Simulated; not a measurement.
# Diamond (Fd-3m, 2 atoms a cell): a band-gap study from PBE to G0W0 at the band limit, part 2 of 3

Aim: a best estimate of the quasiparticle gap of Diamond (Fd-3m, 2 atoms a cell), with each correction and its cost laid out.

Density functionals, hybrids, G0W0, plane waves, PAW. Known limits of the many-body steps: not at the basis limit; coarse k mesh.

So far. Step 6 (PBE0): The gap stands +1.90 eV against PBE. Step 7 (DDH-PBE0): The gap stands +1.29 eV against PBE; the share of exchange is 0.171, one over an ε∞ of 5.8.

In doubt: masses and optical values from hybrid runs of this build are listed as unsure (step 13), which bears on the screening that GW takes from such a start.

### 8. Dielectric tensor

The response to a uniform field gives ε∞, a yardstick for the screening that GW builds on its mesh.

This step: dielectric response by perturbation theory, PBE, plane waves, PAW; PAW set soft_1.

input.yaml reads:

```yaml
crystal:
  lattice:
    - [0.0, 1.78337, 1.78337]
    - [1.78337, 0.0, 1.78337]
    - [1.78337, 1.78337, 0.0]
  atoms:
    - { symbol: C, position: [0.0, 0.0, 0.0] }
    - { symbol: C, position: [0.25, 0.25, 0.25] }
kpoints:
  mp_grid: { grid: [10, 10, 10] }
hamiltonian:
  xc: pbe
  pseudopotentials: { kind: paw, paw: { folder: soft_1 } }
scf:
  occupations: { method: fixed }
dielectric: {}
```

Run with:

```bash
$ dft run input.yaml --threads 3 --pin off --max-ram 92160MiB --backend cuda --events-out ev --progress --plain --runs-dir out --devices 1 --max-vram 13GiB
```

Numbers of over 12 decimals in the logs are rounded to 6 here.

Output:

```text
GPUs: using 1 of 1 available (devices: 1).
[...]
GPU FFT provider: cuFFT
GPU libraries: cuBLAS 13.8.2, cuFFT 12.4.0, cuSOLVER 12.3.4
Crystal: 2 atoms, lattice volume = 11.344 Å³
Basis set: ecut = 420 eV, 229 PW (Γ), exchange–correlation on 40×40×40 points (8 copies of the dense FFT grid, shifted against one another)
Bands: 8, of which v1, the nominal top of the filled ones, is band 4 counted from 1 (3 counted from 0)
Symmetry: 48 space group operations
k-points: 102 of 1000 (irreducible under 8 space group operations, time reversal used)
[...]
GPU buffer pool allocated for 8000 grid points (all kernels)
[...]
SCF iter   1: F=—  HF=-502.168009 eV  |F-HF|=—  |Δ(HF+E_count)|=         —  Δρ=1.39e-1  dr2=1.54e0  ethr=3.10e-3  ⟨swp⟩=4.0  Hψ=4836  notcnv=0  defer=159
[...]
SCF iter   7: F=-501.614359 eV  HF=-501.614359 eV  |F-HF|=8.53e-13  |Δ(HF+E_count)|=  7.17e-11  Δρ=7.07e-7  dr2=2.06e-11  ethr=1.25e-12  ⟨swp⟩=3.0  Hψ=2884  notcnv=0
SCF 1 converged in 7 iterations: F = -501.614359 eV  dr2 = 2.06e-11
[...]
the response reads at least the filled bands of the reference SCF and the lowest empty band at each k-point, and that SCF's band table does not vouch for those bands. The notice of the band table in this run's record says why
[...]
DFPT response loops at Γ: preconditioner auto → none (the input reference at scf.mixing.eps_inf says where Resta's filter doesn't serve); β = 0.50; Broyden in place of MSR1
── the response to a field inside a basis, on 10×10×10 k-points: an SCF that follows is theirs, and a resumed run solves both again ──
[...]
GPU FFT provider: cuFFT
GPU libraries: cuBLAS 13.8.2, cuFFT 12.4.0, cuSOLVER 12.3.4
Bands: 5, of which v1, the nominal top of the filled ones, is band 4 counted from 1 (3 counted from 0)
k-points: 110 of 1000 (irreducible under 12 space group operations)
[...]
GPU buffer pool allocated for 8000 grid points (all kernels)
GPU transforms: band sums: pruned to the plane-wave sphere, on 18×18×18
Eigensolver: Dense (110 Hₖ)
[...]
SCF 1 converged in 3 iterations: F = -501.616584 eV  dr2 = 1.44e-9
[...]
SCF converged after 7 iterations
Free energy (F): -501.614359 eV
[...]
Internal energy: -501.614359 eV  (E = F + TS)
E sigma→0 (E₀):  -501.614359 eV
Fermi energy:    13.347145 eV
[...]
--- Band table (eV; the first three rows and the last of 102) ---
[...]
--- Dielectric response (ions clamped): 3 representative field directions + reference, inside a basis on a mesh of 1000 k-points (Σ response iterations 12) ---
  ε∞ (high-frequency dielectric tensor):
        5.844115     0.000000    -0.000000
        0.000000     5.844115    -0.000000
       -0.000000    -0.000000     5.844115
  Born effective charges Z* (e; rows j = field, columns β = displacement):
    site 0:
         0.00000    0.00000    0.00000
        -0.00000    0.00000    0.00000
        -0.00000    0.00000    0.00000
    site 1:
         0.00000   -0.00000   -0.00000
         0.00000    0.00000   -0.00000
         0.00000   -0.00000    0.00000
  Z* charge neutrality: 5.942e-4 e pre-enforcement
  solved inside a basis spanned on kpoints, on 10×10×10 k-points, its susceptibility summed on 14×14×14: ε∞ is read to err by 1.6e-2, Z* by 4.4e-3 e (field_mesh: kpoints solves on kpoints)
```

The job ended after 16 s (1 × NVIDIA H100 80GB HBM3 (shared by 6 runs) with 3 threads of AMD EPYC 7R13 (Zen 3), shared host; peak memory 0.97 GiB).

Numbers from this step:

| Property | Result |
| --- | --- |
| stated error of ε∞ | 0.016 |

One over ε∞ averages 0.17, somewhat under the quarter of exact exchange in PBE0.

High-frequency dielectric tensor:

```
5.84 0.00 0.00
0.00 5.84 0.00
0.00 0.00 5.84
```

### 9. G0W0, 8×8×8 mesh, 12 empty bands, screening to 60 eV, PAW set soft_1 files

G0W0 replaces the xc potential by the self-energy, built once from these orbitals. Only a window of levels is corrected, while the sums run over the empty bands that the input names. This step takes PAW set soft_1 files.

This step: G0W0 on PBE, plane waves, PAW; PAW set soft_1.

input.yaml, the sections that differ from step 8:

```yaml
kpoints:
  mp_grid: { grid: [8, 8, 8] }
gw:
  n_empty_bands: 12
  ecut_chi: 60
  qp_bands: [v2, c2]
  qp_kpoints: band_edges
  screening: { model: contour_deformation }
# crystal, hamiltonian, scf: as in step 8
# dielectric: removed
```

Output:

```text
GPUs: using 1 of 1 available (devices: 1).
[...]
GPU FFT provider: cuFFT
GPU libraries: cuBLAS 13.8.2, cuFFT 12.4.0, cuSOLVER 12.3.4
Crystal: 2 atoms, lattice volume = 11.344 Å³
Basis set: ecut = 420 eV, 229 PW (Γ)
Bands: 8, of which v1, the nominal top of the filled ones, is band 4 counted from 1 (3 counted from 0)
Symmetry: 48 space group operations
[...]
k-points: 29 of 512
[...]
1     6     19.7965   -10.1919    -4.4399   -16.5994  0.8355    21.7835    21.7641  root
[...]
28     3      5.0186   -20.7255     4.7941   -15.4497  0.7922     4.5348     4.5370  root
    28     4      5.0186   -20.7255     4.7941   -15.4497  0.7922     4.5348     4.5370  root
    28     5     23.9675    -7.7279    -5.3768   -14.8953  0.8267    25.7835    25.7581  root
    28     6     23.9675    -7.7279    -5.3768   -14.8953  0.8267    25.7835    25.7581  root
[key lines of the parts left out:]
SCF converged after 5 iterations
Free energy (F): -501.613649 eV
Fermi energy:    13.347481 eV
```

Elapsed: 17 s, on 1 × NVIDIA H100 80GB HBM3 (shared by 6 runs) with 3 threads; peak memory 0.93 GiB.

This step gave:

- bands summed: 16
- RPA ε∞ on this mesh (eigenvalues): 5.847, 5.847, 5.847
- plane waves in the screening matrix: 15
- G0W0 gap on the mesh: 5.062 eV
- k of the valence top: 0, 0, 0
- k of the conduction bottom: 0, 0.375, 0.375
- starting gap on the mesh: 4.141 eV
- least direct G0W0 gap on the computed points: 7.098 eV

The gap on the mesh goes from 4.14 eV to 5.06 eV, a correction of +0.92 eV. Between the two edge states, bare exchange in place of the xc potential would open the gap by 7.80 eV, and correlation takes back 6.88 eV.

### 10. G0W0, 8×8×8 mesh, 33 empty bands, screening to 120 eV, PAW set soft_1 files

Bands and screening cutoff are moved together, since each hides the error of the other.

input.yaml: that of step 9 with these lines changed.

```diff
@@ -16,4 +16,4 @@
 gw:
-  n_empty_bands: 12
-  ecut_chi: 60
+  n_empty_bands: 33
+  ecut_chi: 120
   qp_bands: [v2, c2]
```

Output:

```text
GPUs: using 1 of 1 available (devices: 1).
[...]
GPU FFT provider: cuFFT
GPU libraries: cuBLAS 13.8.2, cuFFT 12.4.0, cuSOLVER 12.3.4
Crystal: 2 atoms, lattice volume = 11.344 Å³
Basis set: ecut = 420 eV, 229 PW (Γ)
Bands: 8, of which v1, the nominal top of the filled ones, is band 4 counted from 1 (3 counted from 0)
Symmetry: 48 space group operations
[...]
k-points: 29 of 512
[...]
1     6     19.7965   -10.1919    -5.1111   -16.5994  0.8266    21.1010    21.0930  root
[...]
28     3      5.0186   -20.7255     4.2987   -15.4497  0.7904     4.0323     4.0416  root
    28     4      5.0186   -20.7255     4.2987   -15.4497  0.7904     4.0323     4.0416  root
    28     5     23.9675    -7.7279    -6.0540   -14.8953  0.8195    25.0900    25.0809  root
    28     6     23.9675    -7.7279    -6.0540   -14.8953  0.8195    25.0900    25.0809  root
[key lines of the parts left out:]
SCF converged after 5 iterations
Free energy (F): -501.613649 eV
Fermi energy:    13.347481 eV
```

Run time: 14 s. Hardware: 1 × NVIDIA H100 80GB HBM3 (shared by 6 runs) with 3 threads; peak memory 0.96 GiB.

This step gave:

```yaml
bands_summed: 37
rpa_eps_infinity_on_this_mesh_eigenvalues: 5.772, 5.772, 5.772
plane_waves_in_the_screening_matrix: 27
g0w0_gap_on_the_mesh: 5.330 eV
k_of_the_valence_top: 0, 0, 0
k_of_the_conduction_bottom: 0, 0.375, 0.375
starting_gap_on_the_mesh: 4.141 eV
least_direct_g0w0_gap_on_the_computed_points: 7.228 eV
```

Against the run with 8×8×8 mesh, 12 empty bands, screening to 60 eV, PAW set soft_1 files, the gap moves by +0.27 eV.

### 11. G0W0, 8×8×8 mesh, 72 empty bands, screening to 200 eV, PAW set soft_1 files

input.yaml: that of step 10 with these lines changed.

```diff
@@ -16,4 +16,4 @@
 gw:
-  n_empty_bands: 33
-  ecut_chi: 120
+  n_empty_bands: 72
+  ecut_chi: 200.0
   qp_bands: [v2, c2]
```

Output:

```text
GPUs: using 1 of 1 available (devices: 1).
[...]
GPU FFT provider: cuFFT
GPU libraries: cuBLAS 13.8.2, cuFFT 12.4.0, cuSOLVER 12.3.4
Crystal: 2 atoms, lattice volume = 11.344 Å³
Basis set: ecut = 420 eV, 229 PW (Γ)
Bands: 8, of which v1, the nominal top of the filled ones, is band 4 counted from 1 (3 counted from 0)
Symmetry: 48 space group operations
[...]
k-points: 29 of 512
[...]
GPU buffer pool allocated for 5832 grid points (all kernels)
[...]
SCF iter   1: F=—  HF=-502.167542 eV  |F-HF|=—  |Δ(HF+E_count)|=         —  Δρ=1.39e-1  dr2=1.54e0  ethr=3.10e-3  ⟨swp⟩=4.0  Hψ=1373  notcnv=0  defer=47
[...]
SCF iter   5: F=-501.613649 eV  HF=-501.613649 eV  |F-HF|=6.66e-8  |Δ(HF+E_count)|=   2.09e-6  Δρ=3.58e-5  dr2=3.50e-8  ethr=1.25e-9  ⟨swp⟩=5.0  Hψ=1115  notcnv=0
SCF 1 converged in 5 iterations: F = -501.613649 eV  dr2 = 3.50e-8
[...]
G₀W₀ screening: q 1/29
[... further progress lines ...]
SCF converged after 5 iterations
Free energy (F): -501.613649 eV
[...]
Internal energy: -501.613649 eV  (E = F + TS)
E sigma→0 (E₀):  -501.613649 eV
Fermi energy:    13.347481 eV
[...]
--- Band table (eV; the first three rows and the last of 29) ---
[...]
0     3     13.3475   -20.0923     1.5530   -17.7677  0.8276    12.5738    12.5758  root
     0     4     13.3475   -20.0923     1.5530   -17.7677  0.8276    12.5738    12.5758  root
     0     5     18.9397   -10.2647    -5.1483   -16.3866  0.8280    19.9174    19.9133  root
     0     6     18.9397   -10.2647    -5.1483   -16.3866  0.8280    19.9174    19.9133  root
     1     3     12.6943   -20.0846     1.7191   -17.5688  0.8260    11.8952    11.8976  root
     1     4     12.6943   -20.0846     1.7191   -17.5688  0.8260    11.8952    11.8976  root
     1     5     19.7965   -10.1919    -5.3972   -16.5994  0.8248    20.8116    20.8068  root
     1     6     19.7965   -10.1919    -5.3972   -16.5994  0.8248    20.8116    20.8068  root
     2     3     11.5977   -20.3638     2.1108   -17.3785  0.8224    10.7200    10.7233  root
     2     4     11.5977   -20.3638     2.1108   -17.3785  0.8224    10.7200    10.7233  root
     2     5     21.1373    -9.6935    -5.8530   -16.6211  0.8201    22.2183    22.2119  root
     2     6     21.1373    -9.6935    -5.8530   -16.6211  0.8201    22.2183    22.2119  root
     3     3     10.8130   -20.6651     2.4189   -17.3064  0.8194     9.8691     9.8732  root
     3     4     10.8130   -20.6651     2.4189   -17.3064  0.8194     9.8691     9.8732  root
     3     5     21.7376    -9.1416    -6.0025   -16.2105  0.8207    22.8105    22.8040  root
     3     6     21.7376    -9.1416    -6.0025   -16.2105  0.8207    22.8105    22.8040  root
     4     3     10.5396   -20.7814     2.5276   -17.2908  0.8183     9.5721     9.5766  root
     4     4     10.5396   -20.7814     2.5276   -17.2908  0.8183     9.5721     9.5766  root
     4     5     21.8142    -8.9302    -5.9940   -15.9712  0.8222    22.8674    22.8611  root
     4     6     21.8142    -8.9302    -5.9940   -15.9712  0.8222    22.8674    22.8611  root
     5     3     11.6214   -20.0379     1.9836   -17.2060  0.8233    10.7702    10.7731  root
     5     4     12.0201   -20.8174     2.0645   -17.8415  0.8224    11.1052    11.1086  root
     5     5     18.5302   -10.1914    -5.0653   -16.1300  0.8306    19.4067    19.4035  root
     5     6     21.1511   -10.1817    -5.7488   -16.9960  0.8191    22.2228    22.2166  root
[...]
27     3      6.0256   -20.9987     3.7923   -16.0064  0.7968     4.8136     4.8256  root
    27     4      6.0256   -20.9987     3.7923   -16.0064  0.7968     4.8136     4.8256  root
    27     5     20.2221    -8.8447    -5.5176   -15.0264  0.8329    20.8883    20.8862  root
    27     6     20.2221    -8.8447    -5.5176   -15.0264  0.8329    20.8883    20.8862  root
    28     3      5.0186   -20.7255     4.0533   -15.4497  0.7895     3.7813     3.7962  root
    28     4      5.0186   -20.7255     4.0533   -15.4497  0.7895     3.7813     3.7962  root
    28     5     23.9675    -7.7279    -6.3137   -14.8953  0.8180    24.8265    24.8213  root
    28     6     23.9675    -7.7279    -6.3137   -14.8953  0.8180    24.8265    24.8213  root
```

The job ended after 17 s (1 × NVIDIA H100 80GB HBM3 (shared by 6 runs) with 3 threads; peak memory 0.96 GiB; 13 s of CPU time).

Numbers from this step:

```yaml
bands_summed: 76
rpa_eps_infinity_on_this_mesh_eigenvalues: 5.608, 5.608, 5.608
plane_waves_in_the_screening_matrix: 65
q_points_in_the_mesh: 512
g0w0_gap_on_the_mesh: 5.472 eV
k_of_the_valence_top: 0, 0, 0
k_of_the_conduction_bottom: 0, 0.375, 0.375
starting_gap_on_the_mesh: 4.141 eV
z_at_the_valence_top: 0.8276
z_at_the_conduction_bottom: 0.8391
least_direct_g0w0_gap_on_the_computed_points: 7.338 eV
```

Against the run with 8×8×8 mesh, 33 empty bands, screening to 120 eV, PAW set soft_1 files, the gap moves by +0.14 eV.

Limits: finite bands, cutoff and mesh. v1 is the top filled band, c1 the lowest empty one. Levels before and after the correction, in eV, zero at the valence-band top of each column:

```tsv
	conduction bottom	valence top
Kohn-Sham	4.14	0.00
G0W0	5.47	0.00
```

```tsv
	level	occupation	energy (eV)
Kohn-Sham	Γ v2-v1	2	0.000
Kohn-Sham	Γ c1-c2	0	5.592
Kohn-Sham	(0 0.375 0.375) v2-v1	2	-5.748
Kohn-Sham	(0 0.375 0.375) c1	0	4.141
Kohn-Sham	(0 0.375 0.375) c2	0	6.733
G0W0	Γ v2-v1	2	0.000
G0W0	Γ c1-c2	0	7.338
G0W0	(0 0.375 0.375) v2-v1	2	-6.103
G0W0	(0 0.375 0.375) c1	0	5.472
G0W0	(0 0.375 0.375) c2	0	8.056
```

How the two edges are built up, in eV (the quasiparticle level is the starting level plus Σx plus Σc less Vxc):

```tsv
run	edge	start	Σx	Σc	Vxc	Z	QP
16 bands	valence top	13.35	-20.09	2.70	-17.77	0.84	13.73
16 bands	conduction bottom	17.49	-9.61	-4.18	-15.09	0.85	18.79
37 bands	valence top	13.35	-20.09	1.94	-17.77	0.83	12.96
37 bands	conduction bottom	17.49	-9.61	-4.67	-15.09	0.84	18.29
76 bands	valence top	13.35	-20.09	1.55	-17.77	0.83	12.58
76 bands	conduction bottom	17.49	-9.61	-4.92	-15.09	0.84	18.05
```

### 12. G0W0@PBE, 6×6×6 mesh, 33 empty bands, screening to 120 eV, PAW set soft_1 files

Only the mesh changes. It samples the long-range screening, which converges on its own terms. Bands and cutoff differ from the step before, so it is read against an earlier run that matches them.

input.yaml: that of step 11 with these lines changed.

```diff
@@ -9,3 +9,3 @@
 kpoints:
-  mp_grid: { grid: [8, 8, 8] }
+  mp_grid: { grid: [6, 6, 6] }
 hamiltonian:
@@ -16,4 +16,4 @@
 gw:
-  n_empty_bands: 72
-  ecut_chi: 200.0
+  n_empty_bands: 33
+  ecut_chi: 120
   qp_bands: [v2, c2]
```

Output:

```text
GPUs: using 1 of 1 available (devices: 1).
[...]
GPU FFT provider: cuFFT
GPU libraries: cuBLAS 13.8.2, cuFFT 12.4.0, cuSOLVER 12.3.4
Crystal: 2 atoms, lattice volume = 11.344 Å³
Basis set: ecut = 420 eV, 229 PW (Γ)
Bands: 8, of which v1, the nominal top of the filled ones, is band 4 counted from 1 (3 counted from 0)
Symmetry: 48 space group operations
[...]
k-points: 16 of 216
[...]
1     6     20.2818   -10.0347    -5.3087   -16.6631  0.8241    21.6107    21.6016  root
[...]
15     3      5.5330   -20.8980     4.1883   -15.7555  0.7944     4.5712     4.5788  root
    15     4      5.5330   -20.8980     4.1883   -15.7555  0.7944     4.5712     4.5788  root
    15     5     21.5692    -8.6416    -5.5962   -15.2443  0.8278    22.5819    22.5757  root
    15     6     21.5692    -8.6416    -5.5962   -15.2443  0.8278    22.5819    22.5757  root
[key lines of the parts left out:]
SCF converged after 5 iterations
Free energy (F): -501.605085 eV
Fermi energy:    13.350618 eV
```

Elapsed: 9.9 s, on 1 × NVIDIA H100 80GB HBM3 (shared by 6 runs) with 3 threads; peak memory 0.96 GiB; 4.8 s of CPU time.

This step gave:

```yaml
bands_summed: 37
rpa_eps_infinity_on_this_mesh_eigenvalues: 6.009, 6.009, 6.009
plane_waves_in_the_screening_matrix: 27
g0w0_gap_on_the_mesh: 5.389 eV
k_of_the_valence_top: 0, 0, 0
k_of_the_conduction_bottom: 0, 0.3333, 0.3333
starting_gap_on_the_mesh: 4.159 eV
least_direct_g0w0_gap_on_the_computed_points: 7.232 eV
```

Against the run with 8×8×8 mesh, 33 empty bands, screening to 120 eV, PAW set soft_1 files, the gap moves by +0.06 eV. A band edge is found at another k point on this mesh.

### 13. G0W0@HSE06, 8×8×8 mesh, 33 empty bands, screening to 120 eV, PAW set soft_1 files

One-shot GW remembers its start. Another functional's orbitals and levels show by how much.

This step: G0W0 on HSE06, plane waves, PAW; PAW set soft_1.

input.yaml: that of step 12 with these lines changed.

```diff
@@ -9,5 +9,5 @@
 kpoints:
-  mp_grid: { grid: [6, 6, 6] }
+  mp_grid: { grid: [8, 8, 8] }
 hamiltonian:
-  xc: pbe
+  xc: hse06
   pseudopotentials: { kind: paw, paw: { folder: soft_1 } }
```

Output:

```text
GPUs: using 1 of 1 available (devices: 1).
[...]
GPU FFT provider: cuFFT
GPU libraries: cuBLAS 13.8.2, cuFFT 12.4.0, cuSOLVER 12.3.4
Crystal: 2 atoms, lattice volume = 11.344 Å³
Basis set: ecut = 420 eV, 229 PW (Γ)
Bands: 8, of which v1, the nominal top of the filled ones, is band 4 counted from 1 (3 counted from 0)
Symmetry: 48 space group operations
[...]
k-points: 29 of 512
[...]
1     5     20.6217   -10.0239    -4.8521   -15.6004  0.8449    21.3480    21.3460  root
     1     6     20.6217   -10.0239    -4.8521   -15.6004  0.8449    21.3480    21.3460  root
[...]
28     3      3.6890   -20.7362     3.9058   -16.7465  0.8130     3.6051     3.6052  root
    28     4      3.6890   -20.7362     3.9058   -16.7465  0.8130     3.6051     3.6052  root
    28     5     24.8835    -7.5577    -5.6485   -13.6837  0.8402    25.3622    25.3610  root
    28     6     24.8835    -7.5577    -5.6485   -13.6837  0.8402    25.3622    25.3610  root
[key lines of the parts left out:]
Free energy (F): -501.762071 eV
Fermi energy:    12.726965 eV
```

The job ended after 33 s (1 × NVIDIA H100 80GB HBM3 (shared by 6 runs) with 3 threads; peak memory 1.1 GiB).

This step gave:

- bands summed: 37
- RPA ε∞ on this mesh (eigenvalues): 4.994, 4.994, 4.994
- plane waves in the screening matrix: 27
- G0W0 gap on the mesh: 5.734 eV
- k of the valence top: 0, 0, 0
- k of the conduction bottom: 0, 0.375, 0.375
- starting gap on the mesh: 5.289 eV
- least direct G0W0 gap on the computed points: 7.695 eV

Against the run with 8×8×8 mesh, 33 empty bands, screening to 120 eV, PAW set soft_1 files on PBE, the gap moves by +0.40 eV, while the start moved by +1.15 eV.

[end of part 2 of 3]

[Paths, hosts, dates, memory and timing lines, banners, echoed tables and standing remarks are left out of the program output.]

[Logs are printed without paths, hosts, clocks, repeated set-up lines and the standing remarks that a program may print on its own settings, such as how far it seeks lower states.]

[Runs of the session that timed out or met a known fault of the program may be left out.]

[Cells called generated may have been cut or substituted from an entry of the Crystallography Open Database or the Materials Project.]

[Hosts, paths, dates, database ids (printed as entryN), source tags and the programs' standing remarks are cut or masked in the printed files.]
